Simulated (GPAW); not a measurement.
Planning a run of GPAW 26.7.0 on BaO (Fm-3m). The input:

```python
import json
import numpy as np
from gpaw.mpi import world
from gpaw.response.g0w0 import G0W0

gw = G0W0('full.gpw',
    filename='gw',
    kpts=[0, 12],
    bands=(6, 10),
    ecut=105,
    nbands=101,
    integrate_gamma='WS',
    ppa=True,
    xc='rALDA',
    fxc_mode='GWG')
gw.calculate()
res = {mode: {k: v for k, v in r.items() if k != 'sigma_eskwn'}
       for mode, r in gw.all_results.items()}

if world.rank == 0:
    with open('result.json', 'w') as f:
        json.dump(res, f, default=lambda x: x.tolist())
```

The database entry behind the starting cell differs from later determinations by our own check (about 0.7 % short), so it need not match the best structure at ambient conditions.

```sh
mpirun -n 4 gpaw python run.py
```

The stored states that it reads are on a 6×6×6 mesh. It takes space group Fm-3m (No. 225, cubic). Conventional cell: a = 5.500 Å, b = 5.500 Å, c = 5.500 Å, α = 90.00°, β = 90.00°, γ = 90.00°. Nearest to Ba lie 6 O at 2.75 Å. Nearest to O lie 6 Ba at 2.75 Å. Farther neighbours and most contacts between anions are not listed.

Question: How long will it take on 4 MPI ranks of Intel Xeon Platinum 8259CL at 2.50GHz (Skylake/Cascade Lake), shared host, and how much memory?

It took 8.1 min; on shared hardware allow 4.1 min to 16 min. Peak host memory was 2.6 GiB.

The screening grows as filled bands × empty bands × pairs of k points, times the square of the screening basis for the matrix.

[Paths, hosts, dates, memory and timing lines, banners, echoed tables and standing remarks are left out of the program output.]

[Logs are printed without paths, hosts, clocks, repeated set-up lines and the standing remarks that a program may print on its own settings, such as how far it seeks lower states.]

[Runs of the session that timed out or met a known fault of the program may be left out.]

[Hosts, paths, dates, database ids (printed as entryN), source tags and the programs' standing remarks are cut or masked in the printed files.]
